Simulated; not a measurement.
# The hydrogen interstitial H_i (bond centre, by S) in Cs2S (Pnma) at charge +1, part 2 of 2

One charge state (+1) of a hydrogen interstitial in Cs2S (Pnma), run in a cell of 48 host atoms with 1 H put in.

Plane-wave PAW DFT, LDA; relaxation and single points of a defect supercell at fixed charge in a uniform background.

So far: The structure; Relaxation, LDA.

## 3. Single point

Level of this step: plane-wave PAW DFT, LDA; single point of a charged defect supercell on the structure relaxed with LDA.

This run also reports how far each state near the gap is spread.

File qp1.point/input.yaml:

```yaml
crystal:
  checkpoint: "../qp1.relax_smeared.run"
  host: checkpoint
total_charge: 1
basis:
  ecutwfc: 520
  xc_grid: 2
hamiltonian:
  xc: lda
kpoints:
  mp_grid: { grid: [1, 1, 1] }
scf:
  occupations: { method: fermi_dirac, width: 0.01 }
  max_iter: 80
output:
  forces: true
  eigenvalues: true
  charged_corrections:
    epsilon: [4.33, 4.3, 4.49]
    static_epsilon: [10.42, 9.76, 9.45]
    defect_position: [0.256961, 0.48465, 0.477689]
  eigenstates: { localisation: true }
  populations: true
  band_densities: [{ bands: [v1, v1] }, { bands: [c1, c1] }]
  write_density: true
  write_potential: true
  volumetric_format: npy
checkpoint:
  write: "../qp1.point.run"
  compress: false
  write_wavefunctions: false
  write_every: 100000
```

Run with:

```bash
$ dft run input.yaml --threads 4 --pin off --max-ram 7536MiB --backend cpu --events-out ev --progress --plain --runs-dir out
```

Numbers of over 12 decimals in the logs are rounded to 6 here.

Output:

```text
[...]
crystal.checkpoint: the structure is that of <dir>, a `relax` run, at its step 15: its result, under lda at a charge of 1 e; 49 atoms read, 0 with a starting moment; no density is read with it (checkpoint.read); crystal.structure_sha256 for this input is
[...]
Crystal: 49 atoms, lattice volume = 1728.459 Å³
Basis set: ecut = 520 eV, 46561 PW (Γ), exchange–correlation on 216×216×216 points (8 copies of the dense FFT grid, shifted against one another)
Bands: 241, of which v1, the nominal top of the filled ones, is band 192 counted from 1 (191 counted from 0)
Symmetry: 1 space group operations
[...]
k-points: 1
[...]
SCF iter   1: F=—  HF=-190144.743118 eV  |F-HF|=—  |Δ(HF+E_count)|=         —  Δρ=4.58e-3  dr2=5.41e-1  ethr=1.77e-3  ⟨swp⟩=9.0  Hψ=1264  notcnv=0  defer=20
[...]
SCF iter   8: F=-190144.549226 eV  HF=-190144.549226 eV  |F-HF|=2.62e-10  |Δ(HF+E_count)|=   4.21e-8  Δρ=8.12e-7  dr2=1.54e-8  ethr=2.60e-11  ⟨swp⟩=21.0  Hψ=2361  notcnv=0
SCF 1 converged in 8 iterations: F = -190144.549226 eV  dr2 = 1.54e-8
[...]
SCF converged after 8 iterations
Free energy (F): -190144.549226 eV
[...]
Internal energy: -190144.549226 eV  (E = F + TS)
E sigma→0 (E₀):  -190144.549226 eV
Fermi energy:    6.819105 eV
[...]
--- Forces (eV/Å), atoms counted from 1 ---
  atom   1  Cs     0.00037244    -0.00087965     0.00089679
  atom   2  Cs    -0.00048582     0.00042971     0.00017093
  atom   3  Cs     0.00082134    -0.00091164     0.00107174
  [... 6 atoms left out ...]
  atom  10  Cs    -0.00047418    -0.00154333     0.00027114
  [... 1 atom left out ...]
  atom  12  Cs    -0.00026537     0.00059051     0.00008803
  [... 8 atoms left out ...]
  atom  21  Cs    -0.00033475    -0.00001221    -0.00032102
  [... 6 atoms left out ...]
  atom  28  Cs    -0.00020098     0.00065041    -0.00240624
  [... 1 atom left out ...]
  atom  30  Cs    -0.00007947     0.00012128    -0.00165337
  [... 7 atoms left out ...]
  atom  38  S     -0.00067481     0.00023581    -0.00367694
  [... 6 atoms left out ...]
  atom  45  S      0.00088738    -0.00015400    -0.00222390
  [... 3 atoms left out ...]
  atom  49  H      0.00233854     0.00016508     0.00327512
  max |Σ_I F_I| component: 5.74e-6 eV/Å
[...]
F Makov-Payne    = n/a  (the rows are of the electrons' constant alone; dft place-levels tells what screens the charge)
[...]
--- Band table (eV) ---
[...]
--- Löwdin populations: 49 sites ---
  site symbol       q [e]
     0     Cs      8.2163
     1     Cs      8.2219
     2     Cs      8.2163
  [... 6 atoms left out ...]
     9     Cs      8.2195
  [... 1 atom left out ...]
    11     Cs      8.2195
  [... 8 atoms left out ...]
    20     Cs      8.2211
  [... 6 atoms left out ...]
    27     Cs      8.2180
  [... 1 atom left out ...]
    29     Cs      8.2097
  [... 7 atoms left out ...]
    37      S      6.7179
  [... 6 atoms left out ...]
    44      S      7.2099
  [... 3 atoms left out ...]
    48      H      0.9136
  spilling = 0.013017 (of n_electrons = 384.000000)
--- Band densities, each state counted as filled ---
  window                                       electrons  max residual (eV)  cut levels
  bands: [v1, v1]                               2.000000             1.2e-9           0
  bands: [c1, c1]                               2.000000             2.1e-4           0
```

Wall time 11 s (4 threads of Intel Xeon 6975P-C (Granite Rapids), shared host); peak memory 2.2 GiB; 41 s of CPU time.

From eigenstates.tsv, first k-point; energies on the run's zero. The participation number counts the atoms that a state is spread over, of 49; bands count from 0.

```csv
spin,band,energy (eV),occupation,participation,largest share on,share
both,186,5.650,2.00,14.9,S39,0.15
both,187,5.683,2.00,13.8,S46,0.15
both,188,5.692,2.00,9.7,S37,0.21
both,189,5.705,2.00,12.4,S46,0.15
both,190,5.718,2.00,11.3,S41,0.17
both,191,5.745,2.00,17.0,S40,0.10
both,192,7.892,0.00,27.2,H49,0.09
both,193,8.117,0.00,38.6,Cs1,0.05
both,194,8.554,0.00,26.2,S38,0.10
both,195,8.727,0.00,23.8,Cs6,0.11
both,196,8.933,0.00,31.8,Cs3,0.07
```

Under LDA at the zone centre alone, the highest filled state is spread over 17 of 49 atoms, and the lowest empty one, 2.15 eV above it, is spread over 27 of 49 atoms.

Valence electrons by atom (Löwdin), nearest atoms first, with the excess over far atoms of the same element, which can also hold differences between inequivalent host sites (the log counts sites from 0):

```csv
atom,distance from the centre (Å),electrons,excess
S38,1.22,6.718,-0.506
H49,1.35,0.914,-
Cs21,2.12,8.221,0.000
Cs3,3.50,8.216,-0.005
Cs1,3.51,8.216,-0.005
Cs10,3.66,8.220,-0.001
Cs12,3.67,8.220,-0.001
S45,3.83,7.210,-0.014
```

Smooth density of the highest filled band in the ab plane at fractional z = 0.478, through the centre, with atoms of Cs and S within 0.45 Å of it.

Ten even steps from '0' (0.00 × 1e-2 Å⁻³) to '9' (3.85 × 1e-2 Å⁻³), each cell a mean:
```
0001221000000000000000000000000000000000
0002694011000000000000000000000000000000
0001353000000000000000000000000000000000
0000000000000000000000000000000000000000
0000000000000000000000000000000000000000
0000000000000000000000000000000000000000
0000000000000000000000000000000000000000
0000000000000000000000000000000000000000
0000000000000000000000000000000000000000
0000000000000000000000000000000000000000
0000000000000000000000000000000000000000
0000000000000000000000000000000000000000
0000000000000000000000013420000000000000
0000000000000000000000127950000000000000
0000000000000000000000013420000000000000
0000000000000000000000000000000000000000
0000000000000000000000000000000000000000
0000000000000000000000000000000000000000
0000000000000000000000000000000000000000
0000000000000000000000000000000000000000
0000000000000000000000000000000000000000
0000000000000000000000000000001110000000
0000000000000000000000000000000100000000
0000000000000000000000000000000000000000
```
Columns run along a (14.0 Å), rows up along b (14.0 Å). Atoms in or near the plane, at fractional coordinates: Cs at (0.15, 0.36), Cs at (0.66, 0.86), S at (0.18, 0.93), S at (0.68, 0.44), S at (0.32, 0.56), S at (0.82, 0.06).

Smooth density of the lowest empty band in the ab plane at fractional z = 0.478, through the centre, with atoms of Cs and S within 0.45 Å of it.

Ten steps, logarithmic in the rise over the least value, from '0' (0.00 × 1e-2 Å⁻³) to '9' (4.79 × 1e-2 Å⁻³), each cell a mean:
```
1000000000000000001122332211110000112221
1000121000000000000122221001001122233221
0000123210000000000122210232210223333211
0000001100001111112233320233310122222100
0000000000133445544444332111100111110000
0000000013456666666554433222111110000000
0011112245677777766554333333322100000000
0001223456677776666531101223322100000000
0001234456666544443213431012211000000000
0012334444443664111024431000000000000000
1122333321467997300000100000000000000000
2222222201578985212221000000000000000111
2222211000123455554432100111100000000011
2222012201346777765432100112100000000001
3331023321355667665431000122100000000012
3332112330234455543210000000000000000123
4443210110012222100000000000000122223334
4443322110000000000000000000001233344444
3333332221100000000000000000112233444444
1101122222100000000000011111111122333433
1231011211000000000000012221100000112221
1332000000000000000000122221001333200110
0000000000000000000011233321002333300110
1000000000000000011122333322100112100111
```
Columns run along a (14.0 Å), rows up along b (14.0 Å). Atoms in or near the plane, at fractional coordinates: Cs at (0.15, 0.36), Cs at (0.66, 0.86), S at (0.18, 0.93), S at (0.68, 0.44), S at (0.32, 0.56), S at (0.82, 0.06).

Valence density in the ab plane at fractional z = 0.478, through the centre, with atoms of Cs and S within 0.45 Å of it. It is the smooth field of the valence electrons, not physical close to the nuclei.

Ten even steps from '0' (0.0 e/Å³) to '9' (1.1 e/Å³), each cell a mean:
```
0001378852100000000000000011111222100000
0002697794100000000000002478641000000000
0001489973100000111000014985894100001221
1000123321000000000000014896894100012332
0000000000000000000000001367641000000110
0000000000000000000000000011100000000000
0000000000000000000001000000000000000000
0100000000000000001245421000023442100000
2331000000122210001489852000258996200001
3432100002588852101357641000148996300001
1211000013894784100012110000013442100000
0000000002588973100000001222110000000000
0000011111124431000000024788521000000000
0001367752100000000000137979841000000000
0003895696200000011000024798621000001100
0002795697200000112100001232110000000000
0001367763100000011100000000000000000000
0000001110000000000000000000000000000000
0000000000000000000000000000000000000000
4431000012454210000001100000000000000012
9974100026999620000123321000011332100126
7863100025899620000134431000126998621125
2321000002343210000012210000138848841001
0000112211000000000000000000025898520000
```
Columns run along a (14.0 Å), rows up along b (14.0 Å). Atoms in or near the plane, at fractional coordinates: Cs at (0.15, 0.36), Cs at (0.66, 0.86), S at (0.18, 0.93), S at (0.68, 0.44), S at (0.32, 0.56), S at (0.82, 0.06).

From the caveats of place-levels on the LDA run of this state at the zone centre alone, each cut to its opening words:

- charge +1: it parts from the run at its places by a charge that spreads by about 2.9 Å along one vector (1.5 Å or more is wide), by its potential at epsilon [4.33, 4.3, [...]
- charge +1: its only k-point is the zone centre, where a defect's energies can be off by tenths of an eV or more
- charge +1: its displacements don't fall off away from the defect: farther atoms stand 0.058 Å off the host's places

## 4. What came out

| Property | Result |
| --- | --- |
| charge | +1 |
| total moment | none, the run has no spin polarisation |
| energy gained in the first finished relaxation of this state as set up | 0.91 eV, from the start as set up |
| largest displacement from the places given at the start | 1.35 Å |
| neighbours of H49 | S 1.37, Cs 2.98, Cs 2.98, Cs 3.00, S 3.32, Cs 3.52, Cs 3.58 Å |
| highest filled state at the first k-point | spread over 17 of 49 atoms |
| lowest empty state at the first k-point | 2.15 eV above it, spread over 27 of 49 atoms |

**Reading.** At charge +1 the cell relaxes by 0.91 eV from its start (a figure that depends in part on that start) in its first finished relaxation; after the last one (LDA) atoms stand up to 1.35 Å from the places given at the start; at the first k-point the highest filled state is spread over 17 of 49 atoms and the lowest empty one lies 2.15 eV above it. place-levels (LDA) holds charge +1 at 0 μB. The energy fell by 0.909 eV from the randomly displaced start; against the sites as typed, H49 ends farthest off, by 1.35 Å, once the mean shift is taken out. H49 ends 1.35 Å from where it was put, so the defect's name tells the start alone. Against a neutral run at the same places, place-levels reads the difference in charge as wide (2.91 Å where it is widest against the cell, wide from 1.52 Å); the carrier so read can be that of either run. Limits: sampling at the zone centre alone can move energies of charged and open-shell states by tenths of an eV or more in cells of this size; LDA makes the gap too small and tends to spread out bound carriers; spin–orbit coupling, which can matter with heavy atoms, is left out.

[Logs are printed without paths, hosts, clocks, repeated set-up lines and the standing remarks that a program may print on its own settings, such as how far it seeks lower states.]

[Hosts, paths, dates, database ids (printed as entryN), source tags and the programs' standing remarks are cut or masked in the printed files.]

[A defect's name tells the site on which it was built; relaxed atoms can leave that site.]

[For some hosts the program warned that the k-mesh of the response run may be too coarse for force constants and the static dielectric constant; such warnings are not shown here.]
